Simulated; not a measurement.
**The substitutional impurity In_Hf in HfCl4 (P2/c) at charge −1**

Aim: the structure, spin and electronic states of In_Hf in HfCl4 (P2/c) with charge −1. The model is a cell of 80 host atoms with 1 Hf taken out and 1 In put in.

Main program and level: unnamed code; plane-wave PAW DFT, PBEsol and PBE0; relaxation and single points of a defect supercell at fixed charge in a uniform background.

Report form: the programs' logs are mostly left out.

In doubt: the hybrid run may have settled on a false gap or state (step 5), so the values of those runs are not to be relied on; a hybrid run on one k-point (step 5), which bears on gaps, levels and energies.

## Step 1: The structure

The cell holds 80 atoms: 15 Hf, 64 Cl and 1 In. Cell: a = 12.893 Å, b = 21.750 Å, c = 12.893 Å, α = 113.0°, β = 105.9°, γ = 118.1°. It derives from HfCl4 (space group P2/c). Nearest the centre at fractional (0.798, 0.688, 0.923): In47 at 0.00 Å, Cl59 at 2.30 Å, Cl64 at 2.30 Å, Cl51 at 2.47 Å, Cl55 at 2.47 Å, Cl75 at 2.63 Å, Cl78 at 2.63 Å, Hf42 at 3.91 Å. The cell carries charge −1.

Screening for the image-charge correction: ε∞ = principal values (2.71, 2.90, 3.22), ε0 = principal values (3.23, 3.85, 7.43), computed on the host (DFPT, PBEsol).

The cell's shortest repeat is 12.9 Å.

## Step 2: Relaxation, PBEsol

Random displacements of about 0.05 Å break the site symmetry at the start, so that the relaxation can reach a distorted minimum if there is one. Forces are taken at the zone centre alone. The cell holds 1 electron more than the neutral one, with a uniform background that keeps it neutral on the whole.

Input file qm1.relax/input.yaml:

```yaml
crystal:
  lattice:
    - [-8.51734816, 7.76976404, 5.77112078]
    - [4.7099817, -7.76976404, 5.97587028]
    - [8.51734816, 7.76976404, -5.77112078]
  atoms:
    - { symbol: Hf, position: [0.202151, 0.125, 0.577151] }
    - { symbol: Hf, position: [0.202151, 0.625, 0.077151] }
    - { symbol: Hf, position: [0.702151, 0.125, 0.077151] }
    - { symbol: Hf, position: [0.702151, 0.625, 0.577151] }
    - { symbol: Hf, position: [0.297849, 0.375, 0.422849] }
    - { symbol: Hf, position: [0.297849, 0.875, 0.922849] }
    - { symbol: Hf, position: [0.797849, 0.375, 0.922849] }
    - { symbol: Hf, position: [0.797849, 0.875, 0.422849] }
[... 28 atom lines left out ...]
    - { symbol: Cl, position: [0.0454, 0.10148, 0.657696] }
    - { symbol: Cl, position: [0.0454, 0.60148, 0.157696] }
    - { symbol: Cl, position: [0.5454, 0.10148, 0.157696] }
    - { symbol: Cl, position: [0.5454, 0.60148, 0.657696] }
  supercell: [1, 2, 1]
  defects: [{ substitution: { at: 46, symbol: In } }]
total_charge: -1
basis:
  ecutwfc: 420
  xc_grid: 2
hamiltonian:
  xc: pbesol
kpoints:
  mp_grid: { grid: [1, 1, 1] }
scf:
  occupations: { method: fixed }
  max_iter: 100
output:
  forces: true
  charged_corrections:
    epsilon: [[2.72, 0.0, -0.07], [0.0, 2.9, 0.0], [-0.07, 0.0, 3.21]]
    static_epsilon: [[3.43, 0.0, -0.89], [0.0, 3.85, 0.0], [-0.89, 0.0, 7.23]]
    defect_position: [0.795385, 0.6875, 0.920385]
relax:
  f_tol: 0.02
  max_steps: 60
  random_displacement: { amplitude: 0.05, seed: 6625 }
checkpoint:
  write: "../qm1.relax.run"
  compress: false
  write_wavefunctions: true
  write_every: 100000
```

On the command line:

```bash
> dft run input.yaml --threads 32 --pin off --max-ram 131891MiB --backend cuda --events-out ev --progress --plain --runs-dir out
```

Elapsed: 7.3 s, on 1 × NVIDIA GB200 with 32 threads of Arm Neoverse V2, shared host; peak memory 2 GiB.

The steps of the relaxation:

| step | energy less that of the first step (eV) | largest force component (eV/Å) |
| --- | --- | --- |
| 1 | 0.0000 | 1.9289 |
| 2 | -0.9977 | 0.3800 |
| 3 | -1.1119 | 0.3421 |
| 4 | -1.1054 | 0.3784 |
| 5 | -1.1678 | 0.1900 |
| 6 | -1.1783 | 0.0533 |
| 7 | -1.1813 | 0.0145 |

Relaxation step 4 was tried and not accepted.

The atoms that moved most (Å, from the sites as typed, ahead of the random displacement, the mean shift of all atoms taken out):

| atom | dx | dy | dz | length |
| --- | --- | --- | --- | --- |
| In47 | 0.007 | -0.206 | 0.008 | 0.206 |
| Cl64 | 0.127 | -0.075 | 0.123 | 0.192 |
| Cl59 | -0.123 | -0.075 | -0.099 | 0.175 |
| Cl32 | 0.022 | -0.103 | -0.066 | 0.125 |
| Cl66 | -0.005 | -0.082 | 0.041 | 0.092 |
| Cl55 | 0.027 | -0.020 | -0.084 | 0.090 |
| Cl51 | -0.024 | -0.005 | 0.087 | 0.090 |
| Hf43 | -0.021 | -0.066 | 0.058 | 0.090 |

The largest force component ends at 0.0145 eV/Å, within the tolerance of 0.02 eV/Å. The energy fell by 1.18 eV, counted from the randomly displaced start.

Neighbours of In47 at the end:

| atom | distance (Å) |
| --- | --- |
| Cl59 | 2.356 |
| Cl64 | 2.356 |
| Cl55 | 2.578 |
| Cl51 | 2.582 |
| Cl78 | 2.789 |
| Cl75 | 2.806 |
| Hf43 | 3.953 |
| Hf42 | 3.954 |

## Step 3: Single point

Defect states can disperse in a cell of this size, so the energy is taken again at a 2×2×2 shifted mesh, on the relaxed structure. This run also reports how far each state near the gap is spread.

The sampling is now a 2×2×2 shifted mesh.

Input file qm1.semi/input.yaml:

```yaml
crystal:
  checkpoint: "../qm1.relax.run"
  host: checkpoint
total_charge: -1
basis:
  ecutwfc: 420
  xc_grid: 2
hamiltonian:
  xc: pbesol
kpoints:
  mp_grid: { grid: [2, 2, 2], shift: [0.5, 0.5, 0.5] }
scf:
  occupations: { method: fixed }
  max_iter: 100
output:
  forces: true
  charged_corrections:
    epsilon: [[2.72, 0.0, -0.07], [0.0, 2.9, 0.0], [-0.07, 0.0, 3.21]]
    static_epsilon: [[3.43, 0.0, -0.89], [0.0, 3.85, 0.0], [-0.89, 0.0, 7.23]]
    defect_position: [0.795385, 0.6875, 0.920385]
  eigenvalues: true
  eigenstates: { localisation: true }
checkpoint:
  read: "../qm1.relax.run"
  write: "../qm1.semi.run"
  compress: false
  write_wavefunctions: false
  write_every: 100000
```

Wall time 6.1 s (1 × NVIDIA GB200 with 32 threads); peak memory 3.5 GiB.

Under PBEsol at a 2×2×2 shifted mesh the largest force component on this structure is 0.01 eV/Å.

States next to the filling edge at the first k-point, on the run's own zero (eigenstates.tsv). The participation number counts the atoms that a state is spread over, of 80; bands count from 0.

| spin | band | energy (eV) | occupation | participation | largest share on | share |
| --- | --- | --- | --- | --- | --- | --- |
| both | 420 | 1.698 | 2.00 | 7.0 | Cl66 | 0.24 |
| both | 421 | 1.711 | 2.00 | 6.2 | Cl67 | 0.25 |
| both | 422 | 2.131 | 2.00 | 3.0 | Cl64 | 0.42 |
| both | 423 | 2.145 | 2.00 | 2.9 | Cl64 | 0.44 |
| both | 424 | 2.193 | 2.00 | 2.5 | Cl59 | 0.48 |
| both | 425 | 2.297 | 2.00 | 2.4 | Cl59 | 0.46 |
| both | 426 | 5.505 | 0.00 | 10.9 | In47 | 0.20 |
| both | 427 | 5.586 | 0.00 | 22.8 | Hf5 | 0.09 |
| both | 428 | 5.596 | 0.00 | 28.6 | Hf45 | 0.07 |
| both | 429 | 5.608 | 0.00 | 19.4 | Hf4 | 0.12 |
| both | 430 | 5.619 | 0.00 | 20.2 | Hf1 | 0.12 |

Under PBEsol at the first k-point of a 2×2×2 shifted mesh, the highest filled state is spread over 2 of 80 atoms, and the lowest empty one, 3.21 eV above it, is spread over 11 of 80 atoms.

## Step 4: Single point on the relaxed structure, PBE0

Exact exchange opens the gap and lessens the self-interaction that spreads bound carriers; this run is a single point, since a relaxation would cost many times more. This run also reports how far each state near the gap is spread.

The sampling is now the zone centre alone.

qm1.hyb/input.yaml, as its differences from qm1.semi/input.yaml of step 3:

```diff
@@ -8,5 +8,5 @@
 hamiltonian:
-  xc: pbesol
+  xc: pbe0
 kpoints:
-  mp_grid: { grid: [2, 2, 2], shift: [0.5, 0.5, 0.5] }
+  mp_grid: { grid: [1, 1, 1] }
 scf:
@@ -24,5 +24,5 @@
   read: "../qm1.relax.run"
-  write: "../qm1.semi.run"
+  write: "../qm1.hyb.run"
   compress: false
-  write_wavefunctions: false
+  write_wavefunctions: true
   write_every: 100000
```

Wall time 13 s (1 × NVIDIA GB200 with 32 threads); peak memory 3.3 GiB.

Under PBE0 at the zone centre alone the largest force component on this structure is 0.18 eV/Å, so it isn't at rest in these settings.

Under PBE0 at the zone centre alone, the highest filled state is spread over 2 of 80 atoms, and the lowest empty one, 5.39 eV above it, is spread over 11 of 80 atoms.

## Step 5: Charge 0 on this structure

This run also reports how far each state near the gap is spread, and the spin density at the nuclei. Optical transitions and fast capture change the charge before the atoms move, so the other charge is run at this structure.

Input file qm1.hyb.at_q0/input.yaml:

```yaml
crystal:
  checkpoint: "../qm1.relax.run"
  host: checkpoint
basis:
  ecutwfc: 420
  xc_grid: 2
hamiltonian:
  xc: pbe0
kpoints:
  mp_grid: { grid: [1, 1, 1] }
magnetization:
  spin_polarized: true
  initial_magnetization: 1
  spin_locking: { lock_magnetization: hard }
scf:
  occupations: { method: fixed }
  max_iter: 100
output:
  forces: true
  charged_corrections:
    epsilon: [[2.72, 0.0, -0.07], [0.0, 2.9, 0.0], [-0.07, 0.0, 3.21]]
    static_epsilon: [[3.43, 0.0, -0.89], [0.0, 3.85, 0.0], [-0.89, 0.0, 7.23]]
    defect_position: [0.795385, 0.6875, 0.920385]
  eigenvalues: true
  eigenstates: { localisation: true }
  efg: {}
checkpoint:
  write: "../qm1.hyb.at_q0.run"
  compress: false
  write_wavefunctions: false
  write_every: 100000
```

Run time: 46 s. Hardware: 1 × NVIDIA GB200 with 32 threads; peak memory 4 GiB; 4.1 min of CPU time.

Total energy at charge 0 less that at charge −1, atoms held: -0.990 eV, before band edges and corrections enter.

Under PBE0 at the zone centre alone, the highest filled state is spin down, spread over 7 of 80 atoms, and the lowest empty one, 0.65 eV above it, is spin down, spread over 4 of 80 atoms.

The largest moments in the atoms' spheres: Cl59 0.28, Cl64 0.28, Cl75 0.04, Cl78 0.03, Cl17 0.03, Cl22 0.03 μB.

Contact couplings A = (2/3) μ0 ge μB gN μN ρs / (2S h), for each element's most abundant magnetic isotope:

| atom | isotope | distance from the centre (Å) | contact spin density (e/Å³) | A (MHz) |
| --- | --- | --- | --- | --- |
| In47 | 115In | 0.21 | -1.01 | -147.5 |
| Cl59 | 35Cl | 2.47 | 0.0966 | 6.3 |
| Cl64 | 35Cl | 2.49 | 0.0949 | 6.2 |
| Hf5 | 177Hf | 7.61 | -0.0795 | -2.1 |
| Hf43 | 177Hf | 3.82 | -0.0700 | -1.9 |

## Step 6: What came out

| Quantity | Value |
| --- | --- |
| charge | −1 |
| total moment | none, the run has no spin polarisation |
| energy gained in the first finished relaxation of this state as set up | 1.18 eV, from the randomly displaced start |
| largest displacement from the ideal sites (PBEsol) | 0.21 Å |
| neighbours of In47 (PBEsol) | Cl 2.36, Cl 2.36, Cl 2.58, Cl 2.58, Cl 2.79, Cl 2.81 Å |
| move of In47 off its site | 0.21 Å |
| highest filled state at the first k-point (PBEsol, 2×2×2 shifted mesh) | spread over 2 of 80 atoms |
| lowest empty state at the first k-point (PBEsol, 2×2×2 shifted mesh) | 3.21 eV above it, spread over 11 of 80 atoms |
| highest filled state at the first k-point (PBE0, zone centre alone) | spread over 2 of 80 atoms |
| lowest empty state at the first k-point (PBE0, zone centre alone) | 5.39 eV above it, spread over 11 of 80 atoms |

**Reading.** At charge −1 the cell relaxes by 1.18 eV from its start (a figure that depends in part on that start) in its first finished relaxation; after the last one (PBEsol) atoms stand up to 0.21 Å from the ideal sites; at the first k-point (PBEsol, 2×2×2 shifted mesh) the highest filled state is spread over 2 of 80 atoms and the lowest empty one lies 3.21 eV above it. The energy fell by 1.181 eV from the randomly displaced start; against the sites as typed, In47 ends farthest off, by 0.21 Å, once the mean shift is taken out. Under PBE0 at the zone centre alone the largest force component on this structure is 0.18 eV/Å, so it isn't at rest in these settings. Limits (PBEsol results): PBEsol makes the gap too small and tends to spread out bound carriers; spin–orbit coupling, which can matter with heavy atoms, is left out.

[Logs are printed without paths, hosts, clocks, repeated set-up lines and the standing remarks that a program may print on its own settings, such as how far it seeks lower states.]

[Hosts, paths, dates, database ids (printed as entryN), source tags and the programs' standing remarks are cut or masked in the printed files.]

[A defect's name tells the site on which it was built; relaxed atoms can leave that site.]

[For some hosts the program warned that the k-mesh of the response run may be too coarse for force constants and the static dielectric constant; such warnings are not shown here.]
